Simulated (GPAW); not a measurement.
Computed results, one entry a study.

```
Bands by layer and vacuum level of monolayer T-PbI2, strain -3 %
1.0
     4.41835    0.00000    0.00000
    -2.20918    3.82640    0.00000
     0.00000    0.00000   18.69781
I Pb
2 1
Direct
  0.33333 0.66667 0.60354
  0.66667 0.33333 0.39646
  0.00000 0.00000 0.50000
# method: DFT, PBEsol, PAW datasets of GPAW, plane waves, scalar-relativistic
# program: GPAW 26.7.0
# settings of one run: cutoff 420 eV, 6×6×1 k-mesh, Fermi-Dirac occupations, smearing width 0.02 eV, gpaw pw, DOS method Gaussian, spectral half width 0.05 eV, supercell matrix ([1, 0, 0], [0, 1, 0], [0, 0, 1]), weights of the smooth orbitals' Fourier coefficients, renormalised
# cost: 2 runs, 78 s in all on 4 MPI ranks of Arm Neoverse V2, shared host (the runs of this entry)
# notes: Spin–orbit coupling is left out, which matters for the heavy atoms here. The affinity uses the Kohn–Sham gap, which is too small, so the true affinity is lower and the true ionisation potential usually higher.
# ionisation potential: 6.17 eV
# electron affinity (Kohn–Sham): 3.62 eV
```

[Logs are printed without paths, hosts, clocks, repeated set-up lines and the standing remarks that a program may print on its own settings, such as how far it seeks lower states.]

[Hosts, paths, dates, database ids (printed as entryN), source tags and the programs' standing remarks are cut or masked in the printed files.]

[Maps of the electrostatic potential energy from the unnamed code leave out the sawtooth potential of an applied field or a dipole correction, so their vacuum need not be flat; work functions include it.]
